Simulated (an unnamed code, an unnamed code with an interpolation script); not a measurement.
# Ge3N4 (Fd-3m): what limits a Wannier interpolation of GW

How do the Wannier model and the GW settings move the interpolated bands of Ge3N4 (Fd-3m)?

Calculated with the unnamed code; maximally localised Wannier functions, LDA, plane waves, PAW; PAW set soft_1.

## Step 1: Set-up

Symmetry: Fd-3m, No. 227, cubic system. Conventional cell: a = 8.309 Å, b = 8.309 Å, c = 8.309 Å, α = 90.00°, β = 90.00°, γ = 90.00°. Nearest to Ge lie 6 N at 2.01 Å. Nearest to Ge lie 4 N at 1.92 Å. N has 4 Ge at 1.92 to 2.01 Å nearest. Farther neighbours and most contacts between anions are not listed.

As a file:

```cif
data_structure
_symmetry_space_group_name_H-M 'Fd-3m:1'
_symmetry_Int_Tables_number 227
_cell_length_a 8.3091
_cell_length_b 8.3091
_cell_length_c 8.3091
_cell_angle_alpha 90.000
_cell_angle_beta 90.000
_cell_angle_gamma 90.000
_cell_volume 573.67
loop_
_atom_site_label
_atom_site_type_symbol
_atom_site_symmetry_multiplicity
_atom_site_Wyckoff_symbol
_atom_site_fract_x
_atom_site_fract_y
_atom_site_fract_z
_atom_site_occupancy
Ge1 Ge 16 c 0.12500 0.12500 0.12500 1
Ge2 Ge 8 b 0.00000 0.00000 0.50000 1
N1 N 32 e 0.38320 0.88320 0.38320 1
```

The cell and positions come from the Crystallography Open Database and are kept as given unless a step says otherwise. This is not the form that Ge3N4 usually takes at ambient conditions.

## Step 2: Wannier model on 8×8×8

Localised functions give a small Hamiltonian that interpolates between mesh points at no cost.

input.yaml reads:

```yaml
crystal:
  lattice:
    - [0.0, 4.15455, 4.15455]
    - [4.15455, 0.0, 4.15455]
    - [4.15455, 4.15455, 0.0]
  atoms:
    - { symbol: Ge, position: [0.625, 0.625, 0.625] }
    - { symbol: Ge, position: [0.125, 0.625, 0.625] }
    - { symbol: Ge, position: [0.625, 0.625, 0.125] }
    - { symbol: Ge, position: [0.625, 0.125, 0.625] }
    - { symbol: Ge, position: [0.0, 0.0, 0.0] }
    - { symbol: Ge, position: [0.25, 0.25, 0.25] }
    - { symbol: "N", position: [0.3832, 0.3832, 0.3832] }
    - { symbol: "N", position: [0.3996, 0.8668, 0.8668] }
    - { symbol: "N", position: [0.3832, 0.3832, 0.8504] }
    - { symbol: "N", position: [0.8668, 0.3996, 0.8668] }
    - { symbol: "N", position: [0.8504, 0.3832, 0.3832] }
    - { symbol: "N", position: [0.8668, 0.8668, 0.8668] }
    - { symbol: "N", position: [0.3832, 0.8504, 0.3832] }
    - { symbol: "N", position: [0.8668, 0.8668, 0.3996] }
kpoints:
  mp_grid: { grid: [4, 4, 4] }
hamiltonian:
  xc: lda
  pseudopotentials: { kind: paw, paw: { folder: soft_1 }, xc_functional: pbe }
scf:
  occupations: { method: fixed }
  n_extra_bands: 76
output:
  wannier:
    kmesh: [8, 8, 8]
    projections:
      - { species: Ge, l: s, shell: 4 }
      - { species: Ge, l: p, shell: 4 }
      - { species: "N", l: p, shell: 2 }
    minimise: true
    write_hr: true
    seedname: w
    conv_tol: 1.0e-06
    max_iter: 20000
    stability_check: false
    disentanglement:
      window: [0.5, 25.32]
      frozen_window: [0.5, 16.09]
      conv_tol: 1.0e-08
```

On the command line:

```bash
dft run input.yaml --threads 3 --pin off --max-ram 92160MiB --backend cuda --events-out ev --progress --plain --runs-dir out --devices 1 --max-vram 13GiB
```

Numbers of over 12 decimals in the logs are rounded to 6 here.

Log:

```text
scf.n_extra_bands = 76 over 62 filled bands (N_el = 124.0): the run solves 138 bands
GPUs: using 1 of 1 available (devices: 1).
Engine: dft, x86_64-unknown-linux-gnu
Pseudopotentials: kind: paw
Pseudopotential: Ge, paw, valence charge 14, recommended cutoff 420 eV (normal), soft_1/Ge.paw
Pseudopotential: N, paw, valence charge 5, recommended cutoff 420 eV (normal), soft_1/N.paw
Functional definition: SPW92
  exchange = slater_x
  correlation = pw_c
device memory: the entry about to start is reckoned to put 4.6 GiB on a device that reports 44.6 GiB free (of which the cap on the GPU budget leaves the run 13.0 GiB)
GPU FFT provider: cuFFT
GPU libraries: cuBLAS 13.8.2, cuFFT 12.4.0, cuSOLVER 12.3.4
Crystal: 14 atoms, lattice volume = 143.417 Å³
Basis set: ecut = 420 eV, 2741 PW (Γ)
Bands: 138, of which v1, the nominal top of the filled ones, is band 62 counted from 1 (61 counted from 0)
Symmetry: 48 space group operations
Space group: Fd-3m (ITA 227), of the structure as read, at distance tolerance 5.2e-5 Å
k-points: 8 of 64
Non-local potential: Ge, projectors of the file, l = 0: 2, l = 1: 2, l = 2: 3, l = 3: 1
Non-local potential: N, projectors of the file, l = 0: 2, l = 1: 2, l = 2: 1
PAW form: soft (Blöchl's): semilocal exchange-correlation on the pseudo side does not see the compensation charge
PAW frozen core: Ge, regenerated for the run's functional, and the local potential with it (the file was generated under x = pbe(κ = 0.804, μ = 0.219515), c = pbe(β = 0.066725))
PAW frozen core: N, regenerated for the run's functional, and the local potential with it (the file was generated under x = pbe(κ = 0.804, μ = 0.219515), c = pbe(β = 0.066725))
PAW one-centre angular grid: Ge, 590 points (default); XC on 64 Gauss nodes
PAW one-centre angular grid: N, 110 points (default); XC on 64 Gauss nodes
Initial density: superposition of atomic densities (chi_scale 0.1, normalization cell, long waves kept (reshape's long-wave potential 0.00 eV rms))
Initial wavefunctions: pseudopotential atomic-orbital guess
GPU buffer pool allocated for 64000 grid points (all kernels)
GPU transforms: local potential and band sums: pruned to the plane-wave sphere, on 40×40×40
Functional: x = slater, c = lda
SCF iter   1: F=—  HF=-28291.486298 eV  |F-HF|=—  |Δ(HF+E_count)|=         —  Δρ=1.10e-1  dr2=1.56e1  ethr=3.10e-3  ⟨swp⟩=4.5  Hψ=3750  notcnv=0  defer=564
preconditioner: auto → Resta (q_TF=auto, 2.663 Å⁻¹)  ε∞=2.1  [insulator: Δε(μ)=2.772 eV  Ē_g=33.454 eV  n_scr=58 (ndim 8)  ℏωp=34.5 eV  f_vac=0.000  ε∞_Penn≈2.1]
SCF iter   2: F=—  HF=-28287.104027 eV  |F-HF|=—  |Δ(HF+E_count)|=    4.38e0  Δρ=4.37e-2  dr2=1.14e0  ethr=3.10e-3  ⟨swp⟩=2.1  Hψ=1519  notcnv=0  defer=560
SCF iter   3: F=—  HF=-28286.861386 eV  |F-HF|=—  |Δ(HF+E_count)|=   2.43e-1  Δρ=2.01e-2  dr2=2.77e-1  ethr=9.22e-4  ⟨swp⟩=2.5  Hψ=1182  notcnv=0  defer=587
SCF iter   4: F=—  HF=-28286.791220 eV  |F-HF|=—  |Δ(HF+E_count)|=   7.02e-2  Δρ=2.49e-3  dr2=8.39e-3  ethr=2.23e-4  ⟨swp⟩=3.0  Hψ=1065  notcnv=0  defer=588
SCF iter   5: F=—  HF=-28286.780865 eV  |F-HF|=—  |Δ(HF+E_count)|=   1.04e-2  Δρ=7.59e-4  dr2=4.86e-4  ethr=6.77e-6  ⟨swp⟩=2.0  Hψ=1065  notcnv=0  defer=589
SCF iter   6: F=—  HF=-28286.781171 eV  |F-HF|=—  |Δ(HF+E_count)|=   3.05e-4  Δρ=1.42e-4  dr2=1.84e-5  ethr=3.92e-7  ⟨swp⟩=2.0  Hψ=1063  notcnv=0  defer=582
SCF iter   7: F=—  HF=-28286.781081 eV  |F-HF|=—  |Δ(HF+E_count)|=   8.93e-5  Δρ=3.55e-5  dr2=1.83e-6  ethr=1.48e-8  ⟨swp⟩=2.0  Hψ=1290  notcnv=0  defer=555
SCF iter   8: F=—  HF=-28286.781080 eV  |F-HF|=—  |Δ(HF+E_count)|=   1.18e-6  Δρ=1.43e-5  dr2=2.76e-7  ethr=1.48e-9  ⟨swp⟩=2.0  Hψ=1045  notcnv=0  defer=555
SCF iter   9: F=-28286.781080 eV  HF=-28286.781080 eV  |F-HF|=9.90e-9  |Δ(HF+E_count)|=   1.04e-8  Δρ=2.99e-6  dr2=8.20e-9  ethr=8.06e-11  ⟨swp⟩=11.5  Hψ=7164  notcnv=0
SCF 1 converged in 9 iterations: F = -28286.781080 eV  dr2 = 8.20e-9
[...]
device memory: the entry about to start is reckoned to put 5.7 GiB (of the 5.7 GiB reckoned in all, the device holds 0.1 GiB already) on a device that reports 44.5 GiB free (of which the cap on the GPU budget leaves the run 12.9 GiB)
NSCF: frozen V_eff on 8 k-points
[...]
device memory: the entry about to start is reckoned to put 4.2 GiB on a device that reports 44.6 GiB free (of which the cap on the GPU budget leaves the run 13.0 GiB)
NSCF: frozen V_eff on 32 k-points
the Wannier pass solved 32 of the 512 points of its mesh, and has the states at the others by symmetry: states obtained by the crystal's operations at points that were solved too leave a residual of 3.48e-13 eV (read by the count's bands and the next), within 5.56e-6 eV
SCF converged after 9 iterations
Free energy (F): -28286.781080 eV
Harris-Foulkes:  -28286.781080 eV  (|F-HF|=9.90e-9)
Internal energy: -28286.781080 eV  (E = F + TS)
E sigma→0 (E₀):  -28286.781080 eV
Fermi energy:    11.198781 eV
--- Per-component energies (eV) ---
  E_band       = -471.744820
  E_kinetic    = 1589.055436
  E_local      = -12664.984131  (includes V_loc(G=0)·N_el)
  E_nonlocal   = 1654.809855
  E_hartree    = 5976.644222
  E_xc         = -892.242566
  E_vxc        = -986.586229  (∫ρ·V_xc dr)
  E_paw        = -12601.454675  (= ΣΔE_a)
  E_vpaw       = -2017.338043  (= ΣTr[D̂ρ^β])
  E_aug_tail   = 0.006900  (compensation charges beyond the density's cutoff)
  E_ewald      = -11360.706431
  E_core_change = 12.090311  (= ΣΔE_core)
  E_smearing   = -0.000000  (= −TS)
  E_closure    = -0.000000  (closes the sum)
  Σ components = -28286.781080   (vs F -28286.781080, Δ=0.00e0)
--- Band table (eV; the first three rows and the last of 8) ---
  k-point 0: bands = [... 58 lower, 10.8996, 11.1948, 11.1948, 11.1948, 13.0947, 13.1715, 13.1715, 13.1715, ... 72 higher]
  k-point 1: bands = [... 58 lower, 10.6167, 10.9355, 11.1032, 11.1032, 13.7257, 14.1405, 14.1405, 14.5226, ... 72 higher]
  k-point 2: bands = [... 58 lower, 10.5093, 10.6402, 11.1038, 11.1038, 14.6326, 14.7258, 15.7521, 15.7521, ... 72 higher]
  k-point 7: bands = [... 58 lower, 10.0312, 10.0312, 10.7844, 10.7844, 16.1405, 16.1405, 16.6673, 16.6673, ... 72 higher]
Wannier search: line search 1 of at most 20000: gauge-dependent spread (as the search counts it) 18.5278987 Å², largest recent change 8.5e-1 Å² against conv_tol 1.0e-6 Å², 0 stops escaped
```

Elapsed: 57 s, on 1 × NVIDIA H100 80GB HBM3 (shared by 6 runs) with 3 threads of AMD EPYC 7R13 (Zen 3), shared host; peak memory 2.7 GiB; 79 s of CPU time.

Reading the cycles: dr2 is the Hartree energy of the density residual (eV), the measure of convergence; HF is the Harris–Foulkes estimate of the energy, which meets the free energy F at convergence.

Numbers from this step:

```yaml
gauge_invariant_spread: 65.97 Å²
diagonal_spread: 0.007169 Å²
off_diagonal_spread: 16.96 Å²
total_spread: 82.94 Å²
least_projectability: 0.1242
localisation_steps: 83
disentanglement_steps: 246
r_m_s_interpolation_error: 2.63e-4 eV
r_m_s_error_near_the_gap: 3.65e-4 eV
```

Near the gap the model misses directly solved bands by 0.4 meV r.m.s. and by 3 meV at most in the window tested. This tests the starting bands, not the corrections carried with them.

## Step 3: Wannier model on 4×4×4

Edit input.yaml of step 2 so:

```diff
@@ -30,3 +30,3 @@
   wannier:
-    kmesh: [8, 8, 8]
+    kmesh: [4, 4, 4]
     projections:
```

Log:

```text
[...]
GPUs: using 1 of 1 available (devices: 1).
[...]
GPU FFT provider: cuFFT
GPU libraries: cuBLAS 13.8.2, cuFFT 12.4.0, cuSOLVER 12.3.4
Crystal: 14 atoms, lattice volume = 143.417 Å³
Basis set: ecut = 420 eV, 2741 PW (Γ)
Bands: 138, of which v1, the nominal top of the filled ones, is band 62 counted from 1 (61 counted from 0)
Symmetry: 48 space group operations
[...]
k-points: 8 of 64
[...]
GPU buffer pool allocated for 64000 grid points (all kernels)
[...]
SCF iter   1: F=—  HF=-28291.486298 eV  |F-HF|=—  |Δ(HF+E_count)|=         —  Δρ=1.10e-1  dr2=1.56e1  ethr=3.10e-3  ⟨swp⟩=4.5  Hψ=3750  notcnv=0  defer=564
[...]
SCF iter   9: F=-28286.781080 eV  HF=-28286.781080 eV  |F-HF|=9.90e-9  |Δ(HF+E_count)|=   1.04e-8  Δρ=2.99e-6  dr2=8.20e-9  ethr=8.06e-11  ⟨swp⟩=11.5  Hψ=7164  notcnv=0
SCF 1 converged in 9 iterations: F = -28286.781080 eV  dr2 = 8.20e-9
[...]
NSCF: frozen V_eff on 8 k-points
[...]
SCF converged after 9 iterations
Free energy (F): -28286.781080 eV
[...]
Internal energy: -28286.781080 eV  (E = F + TS)
E sigma→0 (E₀):  -28286.781080 eV
Fermi energy:    11.198781 eV
[...]
--- Band table (eV; the first three rows and the last of 8) ---
  k-point 0: bands = [... 58 lower, 10.8996, 11.1948, 11.1948, 11.1948, 13.0947, 13.1715, 13.1715, 13.1715, ... 72 higher]
  k-point 1: bands = [... 58 lower, 10.6167, 10.9355, 11.1032, 11.1032, 13.7257, 14.1405, 14.1405, 14.5226, ... 72 higher]
  k-point 2: bands = [... 58 lower, 10.5093, 10.6402, 11.1038, 11.1038, 14.6326, 14.7258, 15.7521, 15.7521, ... 72 higher]
  k-point 7: bands = [... 58 lower, 10.0312, 10.0312, 10.7844, 10.7844, 16.1405, 16.1405, 16.6673, 16.6673, ... 72 higher]
[...]
```

Run time: 11 s. Hardware: 1 × NVIDIA H100 80GB HBM3 (shared by 6 runs) with 3 threads; peak memory 1.1 GiB; 12 s of CPU time.

Numbers from this step:

```
gauge-invariant spread     : 61.17 Å²
diagonal spread            : 0.004980 Å²
off-diagonal spread        : 16.92 Å²
total spread               : 78.10 Å²
least projectability       : 0.1239
localisation steps         : 33
disentanglement steps      : 74
r.m.s. interpolation error : 0.002372 eV
r.m.s. error near the gap  : 0.002609 eV
```

Near the gap the model misses directly solved bands by 2.6 meV r.m.s. and by 26 meV at most in the window tested. This tests the starting bands, not the corrections carried with them.

Frozen up to 4.89 eV; above it the model need not follow the bands. The electronic bands at the labelled points (eV, zero at the valence-band top; v1 is the highest filled band, c1 the lowest empty one):

| point | v4 | v3 | v2 | v1 | c1 | c2 | c3 | c4 |
| --- | --- | --- | --- | --- | --- | --- | --- | --- |
| Γ | -0.30 | -0.01 | -0.01 | -0.01 | 1.89 | 1.97 | 1.97 | 1.97 |
| halfway | -0.73 | -0.73 | -0.22 | -0.07 | 2.83 | 3.47 | 3.47 | 3.54 |
| X | -0.97 | -0.97 | -0.16 | -0.16 | 4.60 | 4.60 | 5.32 | 5.32 |
| halfway | -1.19 | -1.03 | -0.30 | -0.12 | 4.64 | 4.69 | 5.29 | 5.35 |
| U | -1.46 | -1.13 | -0.59 | -0.05 | 4.61 | 4.69 | 5.35 | 5.41 |
| jump to K | -1.46 | -1.13 | -0.59 | -0.05 | 4.61 | 4.69 | 5.35 | 5.41 |
| halfway | -0.64 | -0.63 | -0.37 | -0.03 | 3.03 | 3.21 | 3.42 | 3.79 |
| Γ | -0.30 | -0.01 | -0.01 | -0.01 | 1.89 | 1.97 | 1.97 | 1.97 |
| halfway | -0.59 | -0.27 | -0.10 | -0.10 | 2.52 | 2.94 | 2.94 | 3.32 |
| L | -0.69 | -0.56 | -0.10 | -0.10 | 3.43 | 3.52 | 4.55 | 4.55 |
| halfway | -1.16 | -0.82 | -0.40 | -0.14 | 4.19 | 4.19 | 4.85 | 5.06 |
| W | -1.17 | -1.17 | -0.42 | -0.42 | 4.95 | 4.95 | 5.47 | 5.47 |
| halfway | -1.25 | -1.25 | -0.26 | -0.26 | 4.75 | 4.75 | 5.34 | 5.34 |
| X | -0.97 | -0.97 | -0.16 | -0.16 | 4.60 | 4.60 | 5.32 | 5.32 |

The same for Kohn-Sham, solved directly:

| point | v4 | v3 | v2 | v1 | c1 | c2 | c3 | c4 |
| --- | --- | --- | --- | --- | --- | --- | --- | --- |
| Γ | -0.30 | -0.01 | -0.01 | -0.01 | 1.89 | 1.97 | 1.97 | 1.97 |
| X | -0.97 | -0.97 | -0.16 | -0.16 | 4.60 | 4.60 | 5.32 | 5.32 |
| U | -1.46 | -1.14 | -0.59 | -0.05 | 4.61 | 4.69 | 5.32 | 5.40 |
| K | -1.46 | -1.14 | -0.59 | -0.05 | 4.61 | 4.69 | 5.32 | 5.40 |
| Γ | -0.30 | -0.01 | -0.01 | -0.01 | 1.89 | 1.97 | 1.97 | 1.97 |
| L | -0.69 | -0.56 | -0.10 | -0.10 | 3.43 | 3.52 | 4.55 | 4.55 |
| W | -1.17 | -1.17 | -0.42 | -0.42 | 4.94 | 4.94 | 5.46 | 5.46 |
| X | -0.97 | -0.97 | -0.16 | -0.16 | 4.60 | 4.60 | 5.32 | 5.32 |

## Step 4: A faulty Wannier input

Edit input.yaml of step 3 so:

```diff
@@ -31,6 +31,3 @@
     kmesh: [4, 4, 4]
-    projections:
-      - { species: Ge, l: s, shell: 4 }
-      - { species: Ge, l: p, shell: 4 }
-      - { species: "N", l: p, shell: 2 }
+    projections: [{ species: "N", l: p, shell: 2 }]
     minimise: true
```

Log:

```text
scf.n_extra_bands = 76 over 62 filled bands (N_el = 124.0): the run solves 138 bands
GPUs: using 1 of 1 available (devices: 1).
Engine: dft, x86_64-unknown-linux-gnu
Pseudopotentials: kind: paw
Pseudopotential: Ge, paw, valence charge 14, recommended cutoff 420 eV (normal), soft_1/Ge.paw
Pseudopotential: N, paw, valence charge 5, recommended cutoff 420 eV (normal), soft_1/N.paw
Functional definition: SPW92
  exchange = slater_x
  correlation = pw_c
device memory: the entry about to start is reckoned to put 4.6 GiB on a device that reports 45.6 GiB free (of which the cap on the GPU budget leaves the run 13.0 GiB)
GPU FFT provider: cuFFT
GPU libraries: cuBLAS 13.8.2, cuFFT 12.4.0, cuSOLVER 12.3.4
Crystal: 14 atoms, lattice volume = 143.417 Å³
Basis set: ecut = 420 eV, 2741 PW (Γ)
Bands: 138, of which v1, the nominal top of the filled ones, is band 62 counted from 1 (61 counted from 0)
Symmetry: 48 space group operations
Space group: Fd-3m (ITA 227), of the structure as read, at distance tolerance 5.2e-5 Å
k-points: 8 of 64
Non-local potential: Ge, projectors of the file, l = 0: 2, l = 1: 2, l = 2: 3, l = 3: 1
Non-local potential: N, projectors of the file, l = 0: 2, l = 1: 2, l = 2: 1
PAW form: soft (Blöchl's): semilocal exchange-correlation on the pseudo side does not see the compensation charge
PAW frozen core: Ge, regenerated for the run's functional, and the local potential with it (the file was generated under x = pbe(κ = 0.804, μ = 0.219515), c = pbe(β = 0.066725))
[...]
NSCF: frozen V_eff on 11 k-points
the Wannier pass solved 11 of the 64 points of its mesh, and has the states at the others by symmetry: states obtained by the crystal's operations at points that were solved too leave a residual of 4.04e-13 eV (read by the count's bands and the next), within 6.67e-6 eV
SCF converged after 9 iterations
Free energy (F): -28286.781080 eV
Harris-Foulkes:  -28286.781080 eV  (|F-HF|=9.90e-9)
Internal energy: -28286.781080 eV  (E = F + TS)
E sigma→0 (E₀):  -28286.781080 eV
Fermi energy:    11.198781 eV
--- Per-component energies (eV) ---
  E_band       = -471.744820
  E_kinetic    = 1589.055436
  E_local      = -12664.984131  (includes V_loc(G=0)·N_el)
  E_nonlocal   = 1654.809855
  E_hartree    = 5976.644222
  E_xc         = -892.242566
  E_vxc        = -986.586229  (∫ρ·V_xc dr)
  E_paw        = -12601.454675  (= ΣΔE_a)
  E_vpaw       = -2017.338043  (= ΣTr[D̂ρ^β])
  E_aug_tail   = 0.006900  (compensation charges beyond the density's cutoff)
  E_ewald      = -11360.706431
  E_core_change = 12.090311  (= ΣΔE_core)
  E_smearing   = -0.000000  (= −TS)
  E_closure    = -0.000000  (closes the sum)
  Σ components = -28286.781080   (vs F -28286.781080, Δ=0.00e0)
--- Band table (eV; the first three rows and the last of 8) ---
  k-point 0: bands = [... 58 lower, 10.8996, 11.1948, 11.1948, 11.1948, 13.0947, 13.1715, 13.1715, 13.1715, ... 72 higher]
  k-point 1: bands = [... 58 lower, 10.6167, 10.9355, 11.1032, 11.1032, 13.7257, 14.1405, 14.1405, 14.5226, ... 72 higher]
  k-point 2: bands = [... 58 lower, 10.5093, 10.6402, 11.1038, 11.1038, 14.6326, 14.7258, 15.7521, 15.7521, ... 72 higher]
  k-point 7: bands = [... 58 lower, 10.0312, 10.0312, 10.7844, 10.7844, 16.1405, 16.1405, 16.6673, 16.6673, ... 72 higher]
WARN: one of the run's output files is refused, and neither it nor the files that depend on it are written in full: <dir> frozen window holds 29 > num_wann = 24 bands at ik = 0 (ik counts from 0, the k-points of the .win, .mmn and .eig files from 1)
```

Elapsed: 11 s, on 1 × NVIDIA H100 80GB HBM3 (shared by 6 runs) with 3 threads; peak memory 1.1 GiB.

The run ended with an error after its SCF cycle had converged; no result of it is taken.

The fault put into this input: trial orbitals that do not span the target bands.

## Step 5: G0W0: 4×4×4 mesh, 598 empty bands, screening to 150 eV, PAW set soft_1 files

Now the one-shot GW correction: screening in the RPA, then the self-energy of the levels asked for.

This step: G0W0 on LDA, plane waves, PAW; PAW set soft_1.

Edit input.yaml of step 4 so:

```diff
@@ -27,16 +27,6 @@
   occupations: { method: fixed }
-  n_extra_bands: 76
-output:
-  wannier:
-    kmesh: [4, 4, 4]
-    projections: [{ species: "N", l: p, shell: 2 }]
-    minimise: true
-    write_hr: true
-    seedname: w
-    conv_tol: 1.0e-06
-    max_iter: 20000
-    stability_check: false
-    disentanglement:
-      window: [0.5, 25.32]
-      frozen_window: [0.5, 16.09]
-      conv_tol: 1.0e-08
+gw:
+  n_empty_bands: 598
+  ecut_chi: 150.0
+  qp_bands: [v24, c5]
+  screening: { model: contour_deformation }
```

Log:

```text
GPUs: using 1 of 1 available (devices: 1).
[...]
GPU FFT provider: cuFFT
GPU libraries: cuBLAS 13.8.2, cuFFT 12.4.0, cuSOLVER 12.3.4
Crystal: 14 atoms, lattice volume = 143.417 Å³
Basis set: ecut = 420 eV, 2741 PW (Γ)
Bands: 76, of which v1, the nominal top of the filled ones, is band 62 counted from 1 (61 counted from 0)
Symmetry: 48 space group operations
[...]
k-points: 8 of 64
[...]
0    46      7.1344   -21.2203     3.5423   -17.2171  0.7483     6.6704     6.6735  root
[...]
7    64     16.1405   -12.8982    -5.0504   -19.0466  0.7749    17.2548    17.2384  root
     7    65     16.6673   -13.1500    -5.0238   -19.2948  0.7834    17.8039    17.7883  root
     7    66     16.6673   -13.1500    -5.0238   -19.2948  0.7834    17.8039    17.7883  root
     7    67     16.7162   -11.9851    -5.1364   -18.1711  0.7778    17.7814    17.7658  root
[key lines of the parts left out:]
SCF converged after 9 iterations
Free energy (F): -28286.781080 eV
Fermi energy:    11.198780 eV
```

It took 86 s on 1 × NVIDIA H100 80GB HBM3 (shared by 6 runs) with 3 threads; peak memory 1.8 GiB.

The G0W0 gap on the mesh is 2.960 eV.

(Part 1 of 2 ends here.)

[Paths, hosts, dates, memory and timing lines, banners, echoed tables and standing remarks are left out of the program output.]

[Logs are printed without paths, hosts, clocks, repeated set-up lines and the standing remarks that a program may print on its own settings, such as how far it seeks lower states.]

[Runs of the session that timed out or met a known fault of the program may be left out.]

[Hosts, paths, dates, database ids (printed as entryN), source tags and the programs' standing remarks are cut or masked in the printed files.]
